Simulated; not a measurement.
# Al_Sr in SrO (Fm-3m), charge +1

One charge state (+1) of a substitutional impurity in SrO (Fm-3m), run in a cell of 54 host atoms with 1 Sr taken out and 1 Al put in.

Main program and level: unnamed code; plane-wave PAW DFT, r2SCAN; relaxation and single points of a defect supercell at fixed charge in a uniform background.

### 1. Set-up

The cell holds 54 atoms: 26 Sr, 27 O and 1 Al. Cell: a = 10.947 Å, b = 10.947 Å, c = 10.947 Å, α = 60.0°, β = 60.0°, γ = 60.0°. It derives from SrO (space group Fm-3m). Nearest the centre at fractional (0.500, 0.500, 0.500): Al27 at 0.00 Å, O30 at 2.58 Å, O36 at 2.58 Å, O52 at 2.58 Å, O48 at 2.58 Å, O46 at 2.58 Å, O34 at 2.58 Å, Sr11 at 3.65 Å. The cell carries charge +1.

Structure file:

```xyz
54
Lattice="0.0000 7.7404 7.7404 7.7404 0.0000 7.7404 7.7404 7.7404 0.0000" Properties=species:S:1:pos:R:3 pbc="T T T"
Sr    2.5801    2.5801    2.5801
O     0.0000    0.0000    0.0000
Sr    5.1603    5.1603    2.5801
O     2.5801    2.5801    0.0000
Sr    7.7404    7.7404    2.5801
O     5.1603    5.1603    0.0000
Sr    5.1603    2.5801    5.1603
O     2.5801    0.0000    2.5801
Sr    7.7404    5.1603    5.1603
O     5.1603    2.5801    2.5801
Sr   10.3205    7.7404    5.1603
O     7.7404    5.1603    2.5801
Sr    7.7404    2.5801    7.7404
O     5.1603    0.0000    5.1603
Sr   10.3205    5.1603    7.7404
O     7.7404    2.5801    5.1603
Sr   12.9007    7.7404    7.7404
O    10.3205    5.1603    5.1603
Sr    2.5801    5.1603    5.1603
O     0.0000    2.5801    2.5801
Sr    5.1603    7.7404    5.1603
O     2.5801    5.1603    2.5801
Sr    7.7404   10.3205    5.1603
O     5.1603    7.7404    2.5801
Sr    5.1603    5.1603    7.7404
O     2.5801    2.5801    5.1603
Al    7.7404    7.7404    7.7404
O     5.1603    5.1603    5.1603
Sr   10.3205   10.3205    7.7404
O     7.7404    7.7404    5.1603
Sr    7.7404    5.1603   10.3205
O     5.1603    2.5801    7.7404
Sr   10.3205    7.7404   10.3205
O     7.7404    5.1603    7.7404
Sr   12.9007   10.3205   10.3205
O    10.3205    7.7404    7.7404
Sr    2.5801    7.7404    7.7404
O     0.0000    5.1603    5.1603
Sr    5.1603   10.3205    7.7404
O     2.5801    7.7404    5.1603
Sr    7.7404   12.9007    7.7404
O     5.1603   10.3205    5.1603
Sr    5.1603    7.7404   10.3205
O     2.5801    5.1603    7.7404
Sr    7.7404   10.3205   10.3205
O     5.1603    7.7404    7.7404
Sr   10.3205   12.9007   10.3205
O     7.7404   10.3205    7.7404
Sr    7.7404    7.7404   12.9007
O     5.1603    5.1603   10.3205
Sr   10.3205   10.3205   12.9007
O     7.7404    7.7404   10.3205
Sr   12.9007   12.9007   12.9007
O    10.3205   10.3205   10.3205
```

Known beforehand: the electronic dielectric constant, 3.86, and the static one, 21.43, computed on the host (DFPT, PBEsol, on the r2SCAN cell), and a cell off the functional's own equilibrium shifts the ionic part.

The cell's shortest repeat is 10.9 Å.

### 2. Geometry, r2SCAN

Random displacements of about 0.05 Å break the site symmetry at the start, so that the relaxation can reach a distorted minimum if there is one. Forces are taken at one point at (¼, ¼, ¼). The cell holds 1 electron fewer than the neutral one, with a uniform background that keeps it neutral on the whole.

Contents of qp1.relax/input.yaml:

```yaml
crystal:
  lattice:
    - [0.0, 2.58013597, 2.58013597]
    - [2.58013597, 0.0, 2.58013597]
    - [2.58013597, 2.58013597, 0.0]
  atoms:
    - { symbol: Sr, position: [0.5, 0.5, 0.5] }
    - { symbol: O, position: [0.0, 0.0, 0.0] }
  supercell: [3, 3, 3]
  defects: [{ substitution: { at: 26, symbol: Al } }]
total_charge: 1
basis:
  ecutwfc: 500
  xc_grid: 2
hamiltonian:
  xc: r2scan
  pseudopotentials: { kind: paw, paw: { folder: soft_1 } }
kpoints:
  mp_grid: { grid: [1, 1, 1], shift: [0.25, 0.25, 0.25] }
scf:
  occupations: { method: fixed }
  max_iter: 60
output:
  forces: true
  charged_corrections: { epsilon: 3.86, static_epsilon: 21.43 }
relax:
  f_tol: 0.02
  max_steps: 80
  random_displacement: { amplitude: 0.05, seed: 6565 }
checkpoint:
  write: "../qp1.relax.run"
  compress: false
  write_wavefunctions: true
  write_every: 100000
```

Command:

```bash
dft run input.yaml --threads 4 --pin off --max-ram 15073MiB --backend cpu --events-out ev --progress --plain --runs-dir out
```

Numbers of over 12 decimals in the logs are rounded to 6 here.

Output:

```text
[... repeated set-up lines and file paths are left out, and long positions are rounded to six places ...]
Engine: dft, aarch64-unknown-linux-gnu
Pseudopotentials: kind: paw
Pseudopotential: Sr, paw, valence charge 10, recommended cutoff 500 eV (meta_gga), soft_1/Sr.paw
Pseudopotential: O, paw, valence charge 6, recommended cutoff 500 eV (meta_gga), soft_1/O.paw
Pseudopotential: Al, paw, valence charge 3, recommended cutoff 500 eV (meta_gga), soft_1/Al.paw
Functional definition: r2SCAN
  parameter k0 = 0.174
  parameter k1 = 0.065
  parameter a1 = 4.9479
  exchange = r2scan_x(k0 = k0, k1 = k1, a1 = a1)
  correlation = r2scan_c
Crystal: 54 atoms, lattice volume = 927.516 Å³
Basis set: ecut = 500 eV, 23505 PW (Γ), exchange–correlation on 160×160×160 points (8 copies of the dense FFT grid, shifted against one another)
Bands: 266, of which v1, the nominal top of the filled ones, is band 212 counted from 1 (211 counted from 0)
Symmetry: 1 space group operations
k-points: 1
Non-local potential: Sr, projectors of the file, l = 0: 3, l = 1: 2, l = 2: 2
Non-local potential: O, projectors of the file, l = 0: 2, l = 1: 2, l = 2: 1
Non-local potential: Al, projectors of the file, l = 0: 2, l = 1: 2, l = 2: 1
PAW form: soft (Blöchl's): semilocal exchange-correlation on the pseudo side does not see the compensation charge
PAW frozen core: Sr, regenerated for the run's functional (the file was generated under x = pbe(κ = 0.804, μ = 0.219515), c = pbe(β = 0.066725))
PAW frozen core: O, regenerated for the run's functional (the file was generated under x = pbe(κ = 0.804, μ = 0.219515), c = pbe(β = 0.066725))
PAW frozen core: Al, regenerated for the run's functional (the file was generated under x = pbe(κ = 0.804, μ = 0.219515), c = pbe(β = 0.066725))
PAW one-centre angular grid: Sr, 302 points (default); XC on 160 Gauss nodes
PAW one-centre angular grid: O, 302 points (default); XC on 160 Gauss nodes
PAW one-centre angular grid: Al, 302 points (default); XC on 160 Gauss nodes
Initial density: superposition of atomic densities (chi_scale 0.1, normalization cell, long waves kept (reshape's long-wave potential 0.21 eV rms))
Initial wavefunctions: pseudopotential atomic-orbital guess
Functional: x = r2scan, c = r2scan; τ floored in thin density (d = 2e-4 eV/Å³)
SCF iter   1: F=—  HF=-108425.997206 eV  |F-HF|=—  |Δ(HF+E_count)|=         —  Δρ=7.23e-2  dr2=5.48e1  dr2_τ=1.99e0  ethr=3.10e-3  ⟨swp⟩=12.0  Hψ=1526  notcnv=0  defer=54
preconditioner: auto → Resta (q_TF=auto, 2.395 Å⁻¹)  ε∞=3.1  [insulator: Δε(μ)=2.618 eV  Ē_g=16.070 eV  n_scr=180 (ndim 8)  ℏωp=23.5 eV  f_vac=0.000  ε∞_Penn≈3.1]
SCF iter   2: F=—  HF=-108420.615316 eV  |F-HF|=—  |Δ(HF+E_count)|=    5.38e0  Δρ=3.05e-2  dr2=1.36e1  dr2_τ=1.19e0  ethr=3.10e-3  ⟨swp⟩=5.0  Hψ=543  notcnv=0  defer=51
SCF iter   3: F=—  HF=-108419.575005 eV  |F-HF|=—  |Δ(HF+E_count)|=    1.04e0  Δρ=1.68e-2  dr2=2.76e0  dr2_τ=2.17e-1  ethr=3.10e-3  ⟨swp⟩=3.0  Hψ=369  notcnv=0  defer=50
SCF iter   4: F=—  HF=-108419.930789 eV  |F-HF|=—  |Δ(HF+E_count)|=   3.56e-1  Δρ=4.82e-3  dr2=1.81e-1  dr2_τ=1.48e-2  ethr=6.50e-4  ⟨swp⟩=10.0  Hψ=836  notcnv=0  defer=50
SCF iter   5: F=—  HF=-108419.995752 eV  |F-HF|=—  |Δ(HF+E_count)|=   6.50e-2  Δρ=3.39e-3  dr2=9.77e-2  dr2_τ=1.02e-2  ethr=4.27e-5  ⟨swp⟩=6.0  Hψ=505  notcnv=0  defer=52
SCF iter   6: F=—  HF=-108419.979349 eV  |F-HF|=—  |Δ(HF+E_count)|=   1.64e-2  Δρ=8.98e-4  dr2=6.46e-3  dr2_τ=6.77e-4  ethr=2.30e-5  ⟨swp⟩=4.0  Hψ=480  notcnv=0  defer=52
SCF iter   7: F=—  HF=-108419.981357 eV  |F-HF|=—  |Δ(HF+E_count)|=   2.01e-3  Δρ=3.18e-4  dr2=8.03e-4  dr2_τ=8.49e-5  ethr=1.52e-6  ⟨swp⟩=3.0  Hψ=455  notcnv=0  defer=52
SCF iter   8: F=—  HF=-108419.981367 eV  |F-HF|=—  |Δ(HF+E_count)|=   1.02e-5  Δρ=1.43e-4  dr2=1.28e-4  dr2_τ=1.91e-5  ethr=1.89e-7  ⟨swp⟩=3.0  Hψ=408  notcnv=0  defer=52
SCF iter   9: F=—  HF=-108419.981369 eV  |F-HF|=—  |Δ(HF+E_count)|=   2.02e-6  Δρ=4.71e-5  dr2=1.50e-5  dr2_τ=1.57e-6  ethr=3.01e-8  ⟨swp⟩=2.0  Hψ=395  notcnv=0  defer=52
SCF iter  10: F=-108419.981368 eV  HF=-108419.981368 eV  |F-HF|=6.53e-9  |Δ(HF+E_count)|=   5.13e-7  Δρ=1.13e-5  dr2=9.81e-7  dr2_τ=1.43e-7  ethr=2.36e-9  ⟨swp⟩=5.0  Hψ=896  notcnv=0
SCF 1 converged in 10 iterations: F = -108419.981368 eV  dr2 = 9.81e-7
  greatest PAW one-centre occupation: 0.989 electrons in one spin orbital (limit 2), on the Sr atom at site 28 (counted from 0), in its partial waves of l = 0
relax step   1: F+E_penalty+E_count = -108419.98136821 eV  Δ(F+E_penalty+E_count) = +0.000e0 eV  max|allowed force component| = 1.889e0 eV/Å  Δτ_max = 0.0000 Å  (10 SCF iters, dr2 threshold 1.00e-5 eV, accepted)
[... the SCF cycles and remarks between the steps are left out from here to the last step ...]
relax step   2: F+E_penalty+E_count = -108421.80734802 eV  Δ(F+E_penalty+E_count) = -1.826e0 eV  max|allowed force component| = 1.245e0 eV/Å  Δτ_max = 0.1980 Å  (7 SCF iters, dr2 threshold 1.00e-4 eV, accepted)
relax step   3: F+E_penalty+E_count = -108422.91911980 eV  Δ(F+E_penalty+E_count) = -1.112e0 eV  max|allowed force component| = 6.398e-1 eV/Å  Δτ_max = 0.1951 Å  (7 SCF iters, dr2 threshold 9.69e-5 eV, accepted)
relax step   4: F+E_penalty+E_count = -108423.15716993 eV  Δ(F+E_penalty+E_count) = -2.381e-1 eV  max|allowed force component| = 8.164e-1 eV/Å  Δτ_max = 0.1950 Å  (7 SCF iters, dr2 threshold 1.00e-4 eV, accepted)
relax step   5: F+E_penalty+E_count = -108423.39988441 eV  Δ(F+E_penalty+E_count) = -2.427e-1 eV  max|allowed force component| = 6.621e-1 eV/Å  Δτ_max = 0.2000 Å  (6 SCF iters, dr2 threshold 1.00e-4 eV, accepted)
relax step   6: F+E_penalty+E_count = -108423.64097102 eV  Δ(F+E_penalty+E_count) = -2.411e-1 eV  max|allowed force component| = 6.046e-1 eV/Å  Δτ_max = 0.1971 Å  (6 SCF iters, dr2 threshold 1.00e-4 eV, accepted)
relax step   7: F+E_penalty+E_count = -108423.95028541 eV  Δ(F+E_penalty+E_count) = -3.093e-1 eV  max|allowed force component| = 6.094e-1 eV/Å  Δτ_max = 0.2000 Å  (6 SCF iters, dr2 threshold 1.00e-4 eV, accepted)
relax step   8: F+E_penalty+E_count = -108424.23828648 eV  Δ(F+E_penalty+E_count) = -2.880e-1 eV  max|allowed force component| = 4.695e-1 eV/Å  Δτ_max = 0.1956 Å  (6 SCF iters, dr2 threshold 1.00e-4 eV, accepted)
relax step   9: F+E_penalty+E_count = -108424.37342366 eV  Δ(F+E_penalty+E_count) = -1.351e-1 eV  max|allowed force component| = 2.106e-1 eV/Å  Δτ_max = 0.1788 Å  (6 SCF iters, dr2 threshold 1.00e-4 eV, accepted)
relax step  10: F+E_penalty+E_count = -108424.37807595 eV  Δ(F+E_penalty+E_count) = -4.652e-3 eV  max|allowed force component| = 3.670e-2 eV/Å  Δτ_max = 0.0231 Å  (5 SCF iters, dr2 threshold 8.92e-6 eV, accepted)
SCF iter   1: F=—  HF=-108424.376229 eV  |F-HF|=—  |Δ(HF+E_count)|=         —  Δρ=1.18e-4  dr2=1.30e-4  dr2_τ=1.26e-3  ethr=1.86e-7  ⟨swp⟩=5.0  Hψ=640  notcnv=0  defer=52
SCF iter   2: F=—  HF=-108424.376502 eV  |F-HF|=—  |Δ(HF+E_count)|=   2.72e-4  Δρ=5.79e-5  dr2=3.31e-5  dr2_τ=1.99e-6  ethr=3.08e-8  ⟨swp⟩=2.0  Hψ=493  notcnv=0  defer=52
SCF iter   3: F=—  HF=-108424.378218 eV  |F-HF|=—  |Δ(HF+E_count)|=   1.72e-3  Δρ=2.89e-5  dr2=6.54e-6  dr2_τ=8.77e-7  ethr=7.82e-9  ⟨swp⟩=3.0  Hψ=405  notcnv=0  defer=50
SCF iter   4: F=—  HF=-108424.378218 eV  |F-HF|=—  |Δ(HF+E_count)|=   2.95e-7  Δρ=8.59e-6  dr2=6.28e-7  dr2_τ=6.59e-8  ethr=1.54e-9  ⟨swp⟩=2.0  Hψ=404  notcnv=0  defer=50
SCF iter   5: F=-108424.378218 eV  HF=-108424.378218 eV  |F-HF|=3.48e-9  |Δ(HF+E_count)|=   2.39e-7  Δρ=1.98e-6  dr2=4.92e-8  dr2_τ=5.60e-9  ethr=2.36e-11  ⟨swp⟩=3.0  Hψ=1109  notcnv=0
SCF 11 converged in 5 iterations: F = -108424.378218 eV  dr2 = 4.92e-8
relax step  11: F+E_penalty+E_count = -108424.37821802 eV  Δ(F+E_penalty+E_count) = -1.421e-4 eV  max|allowed force component| = 5.194e-3 eV/Å  Δτ_max = 0.0036 Å  (5 SCF iters, accepted)
NSCF: frozen V_eff on 1 k-points
the band table was solved once a step of the walk had ended and its energy, with any forces and stress, was formed, with the checks that follow a solve (1435 applications of the Hamiltonian). They found nothing against the state; [...]
iter 1 solved again at ethr=1.16e-11 eV; its pass at ethr=3.10e-3 eV (dr2=4.93e-8 eV) is discarded
SCF iter   1: F=—  HF=-108424.378218 eV  |F-HF|=—  |Δ(HF+E_count)|=         —  Δρ=1.98e-6  dr2=4.92e-8  dr2_τ=5.60e-9  ethr=1.16e-11  ⟨swp⟩=1.0  Hψ=738  notcnv=0
SCF iter   2: F=-108424.378218 eV  HF=-108424.378218 eV  |F-HF|=2.68e-9  |Δ(HF+E_count)|=   1.06e-8  Δρ=1.17e-6  dr2=1.89e-8  dr2_τ=7.23e-10  ethr=1.16e-11  ⟨swp⟩=4.0  Hψ=700  notcnv=0
SCF 12 converged in 2 iterations: F = -108424.378218 eV  dr2 = 1.89e-8
NSCF: frozen V_eff on 1 k-points
the band table was solved once a step of the walk had ended and its energy, with any forces and stress, was formed, with the checks that follow a solve (952 applications of the Hamiltonian). They found nothing against the state; [...]
SCF converged after 2 iterations
Free energy (F): -108424.378218 eV
Harris-Foulkes:  -108424.378218 eV  (|F-HF|=2.68e-9)
Internal energy: -108424.378218 eV  (E = F + TS)
E sigma→0 (E₀):  -108424.378218 eV
Fermi energy:    7.346388 eV
--- Per-component energies (eV) ---
  E_band       = -1931.709583
  E_kinetic    = 10721.588824
  E_local      = -23861.789522  (includes V_loc(G=0)·N_el)
  E_nonlocal   = 7446.239801
  E_hartree    = 6485.603870
  E_xc         = -6286.478738
  E_vxc        = -7292.225924  (∫ρ·V_xc dr)
  E_paw        = -75422.138310  (= ΣΔE_a)
  E_vpaw       = -2336.218009  (= ΣTr[D̂ρ^β])
  E_aug_tail   = 0.007218  (compensation charges beyond the density's cutoff)
  E_vtau       = 419.481421  (kinetic-family band-sum trace: ∫τ·v_τ [+ j·A + Jᵃ·Aᵃ] dr)
  E_ewald      = -27502.691902
  E_core_change = -4.719460  (= ΣΔE_core)
  E_smearing   = -0.000000  (= −TS)
  E_closure    = -0.000000  (closes the sum)
  E_deformation_potential = 18.268287  (in the stress; not in F)
  Σ components = -108424.378218   (vs F -108424.378218, Δ=0.00e0)
--- Forces (eV/Å), atoms counted from 1 ---
  atom   1  Sr    -0.00009202    -0.00022705    -0.00002721
  atom   2  O     -0.00035990    -0.00033443    -0.00025161
  [... 6 atoms left out ...]
  atom   9  Sr     0.00029218    -0.00052660    -0.00048413
  [... 1 atom left out ...]
  atom  11  Sr     0.00055498    -0.00056863    -0.00122176
  [... 3 atoms left out ...]
  atom  15  Sr     0.00114017     0.00036452    -0.00044121
  [... 11 atoms left out ...]
  atom  27  Al    -0.00519111    -0.00475368    -0.00126427
  [... 2 atoms left out ...]
  atom  30  O      0.00112640     0.00016232     0.00097136
  [... 3 atoms left out ...]
  atom  34  O      0.00477141     0.00170167     0.00032044
  [... 1 atom left out ...]
  atom  36  O     -0.00021796    -0.00079889    -0.00020083
  [... 9 atoms left out ...]
  atom  46  O      0.00127385     0.00428641     0.00019186
  [... 1 atom left out ...]
  atom  48  O     -0.00065187    -0.00055164    -0.00018075
  [... 3 atoms left out ...]
  atom  52  O      0.00043206    -0.00064841    -0.00135508
  [... 2 atoms left out ...]
  max |Σ_I F_I| component: 9.90e-3 eV/Å
--- Charged-cell corrections in eV (Makov–Payne, q = +1.000 e, ε = 21.430) ---
  F (periodic)     = -108424.378218  (uncorrected; the corrections below are reported, never added to it)
  E_corr1          = +0.099502  (monopole, q²α_M/2εL)
  F Makov-Payne    = -108424.278716  (F + E_corr1; no measured alignment; for a localised charge, not one spread in a band: unchecked)
  no potential alignment in this run, which stands beside a crystal: run the host's input off dft write-host-input, and read the two finished runs by dft place-levels (neither reads a slab, a wire or a sheet, whose cell leaves a vacuum)
--- Band table (eV) ---
  k-point 0: bands = ["-26.3211", "-26.3094", "-26.2060", "-26.1919", [... 258 left out ...] "15.3523", "15.3647", "15.4651", "15.5551"]
--- Relaxed structure (11 steps of the walk, 11 accepted, 0 SCFs on fresh bases) ---
  F+E_penalty+E_count = -108424.37821802 eV   max|allowed force component| = 5.194e-3 eV/Å
  atoms:
    - { symbol: Sr, position: [0.167712, 0.168374, 0.165919] }
    - { symbol: O, position: [9.645918553011039e-5, 0.000745, 0.012426] }
    [... 6 atoms left out ...]
    - { symbol: Sr, position: [0.167888, 0.500336, 0.496334] }
    [... 1 atom left out ...]
    - { symbol: Sr, position: [0.175779, 0.508280, 0.821907] }
    [... 3 atoms left out ...]
    - { symbol: Sr, position: [0.169768, 0.831048, 0.504852] }
    [... 11 atoms left out ...]
    - { symbol: Al, position: [0.500087, 0.500715, 0.439510] }
    [... 2 atoms left out ...]
    - { symbol: O, position: [0.387483, 0.388090, 0.607847] }
    [... 3 atoms left out ...]
    - { symbol: O, position: [0.361051, 0.639785, 0.341888] }
    [... 1 atom left out ...]
    - { symbol: O, position: [0.314692, 0.686204, 0.683445] }
    [... 9 atoms left out ...]
    - { symbol: O, position: [0.639159, 0.361682, 0.341886] }
    [... 1 atom left out ...]
    - { symbol: O, position: [0.685580, 0.315317, 0.683453] }
    [... 3 atoms left out ...]
    - { symbol: O, position: [0.612766, 0.613372, 0.382435] }
    [... 2 atoms left out ...]
```

Wall time 3.6 min (4 threads of Arm Neoverse V1, shared host); peak memory 2.2 GiB; 14 min of CPU time.

Step by step:

| step | energy less that of the first step (eV) | largest force component (eV/Å) |
| --- | --- | --- |
| 1 | 0.0000 | 1.8886 |
| 2 | -1.8260 | 1.2449 |
| 3 | -2.9378 | 0.6398 |
| 4 | -3.1758 | 0.8164 |
| 5 | -3.4185 | 0.6621 |
| 6 | -3.6596 | 0.6046 |
| 7 | -3.9689 | 0.6094 |
| 8 | -4.2569 | 0.4695 |
| 9 | -4.3921 | 0.2106 |
| 10 | -4.3967 | 0.0367 |
| 11 | -4.3969 | 0.0052 |

The atoms that moved most (Å, from the sites as typed, ahead of the random displacement, the mean shift of all atoms taken out):

| atom | dx | dy | dz | length |
| --- | --- | --- | --- | --- |
| O52 | -0.032 | -0.032 | -0.836 | 0.838 |
| O30 | -0.031 | -0.031 | 0.836 | 0.837 |
| Al27 | -0.462 | -0.462 | 0.000 | 0.654 |
| O34 | -0.142 | 0.286 | 0.000 | 0.319 |
| O46 | 0.286 | -0.141 | 0.000 | 0.319 |
| O48 | -0.009 | 0.282 | 0.000 | 0.282 |
| O36 | 0.281 | -0.009 | 0.000 | 0.282 |
| Sr25 | -0.112 | -0.112 | 0.000 | 0.158 |

The largest force component ends at 0.0052 eV/Å, within the tolerance of 0.02 eV/Å. The energy fell by 4.40 eV, counted from the randomly displaced start.

Neighbours of Al27 at the end:

| atom | distance (Å) |
| --- | --- |
| O30 | 1.847 |
| O52 | 1.847 |
| O46 | 1.860 |
| O34 | 1.860 |
| Sr25 | 3.153 |
| O36 | 3.355 |
| O48 | 3.355 |
| Sr21 | 3.371 |
| Sr9 | 3.371 |
| Sr31 | 3.371 |
| Sr43 | 3.371 |

(Part 1 of 2 ends here.)

[Logs are printed without paths, hosts, clocks, repeated set-up lines and the standing remarks that a program may print on its own settings, such as how far it seeks lower states.]

[Hosts, paths, dates, database ids (printed as entryN), source tags and the programs' standing remarks are cut or masked in the printed files.]

[A defect's name tells the site on which it was built; relaxed atoms can leave that site.]

[For some hosts the program warned that the k-mesh of the response run may be too coarse for force constants and the static dielectric constant; such warnings are not shown here.]
